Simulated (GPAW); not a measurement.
CaSe (Fm-3m): how ε∞ follows the gap

The empty bands of CaSe (Fm-3m) are shifted up rigidly by Δ, and ε∞ is computed for each shift.

It takes space group Fm-3m (No. 225, cubic). Conventional cell: a = 5.912 Å, b = 5.912 Å, c = 5.912 Å, α = 90.00°, β = 90.00°, γ = 90.00°. Se on site b has 6 Ca at 2.96 Å as nearest neighbours. Ca on site a has 6 Se at 2.96 Å as nearest neighbours.

Method: GPAW 26.7.0, PBE, RPA, k-mesh 10×10×10, local fields up to 50 eV, Lorentzian half width 0.15 eV.

Launch of the response step: `OMP_NUM_THREADS=1 python df.py`. The series took 2.8 min in all, its band step included, on 1 thread of Arm Neoverse V1, with other jobs on the host.

```tsv
Δ (eV)	ε∞
0.00	5.159
0.40	4.904
0.80	4.681
1.20	4.486
1.60	4.313
2.00	?
```

With one effective transition at E₀ and fixed dipole strength, ε∞ − 1 = A/(E₀ + Δ), so 1/(ε∞ − 1) is linear in Δ.

Working, on the rows shown:

| x = Δ (eV) | y = 1/(ε∞ − 1) |
| --- | --- |
| 0 | 0.240442 |
| 0.4 | 0.256148 |
| 0.8 | 0.271665 |
| 1.2 | 0.286862 |
| 1.6 | 0.301841 |

Means: x̄ = 0.8, ȳ = 0.27139. Σ(x − x̄)(y − ȳ) = 0.0614, Σ(x − x̄)² = 1.6. Slope = 0.0614 / 1.6 = 0.03838; intercept = ȳ − slope · x̄ = 0.24069. Turned back into ε∞, the line misses the rows shown by at most 0.0043.

**Question.** What does the fit predict for the withheld row, and how well does it do?

**Answer.** At x = 2 the line gives y = 0.31745, that is 4.150. The run gave 4.158, so the extrapolation is off by 0.0078, 0.8 % of the range in the table.

Refitted with all rows, the slope is 0.0381 and the intercept 0.24084. These give E₀ = intercept/slope = 6.3 eV, far above the least direct gap of 2.98 eV: most of the screening comes from transitions well over the edge. Over the first step ε∞ falls by 12 % per eV. The cell comes from an older database entry, whose edges can be off by a per cent or so. Excitons are left out; PBE gaps are as a rule too small. The values come from a sum over the points of one k-mesh and carry its error, which grows as the direct gap shrinks. Spin-orbit coupling is left out.

[Logs are printed without paths, hosts, clocks, repeated set-up lines and the standing remarks that a program may print on its own settings, such as how far it seeks lower states.]
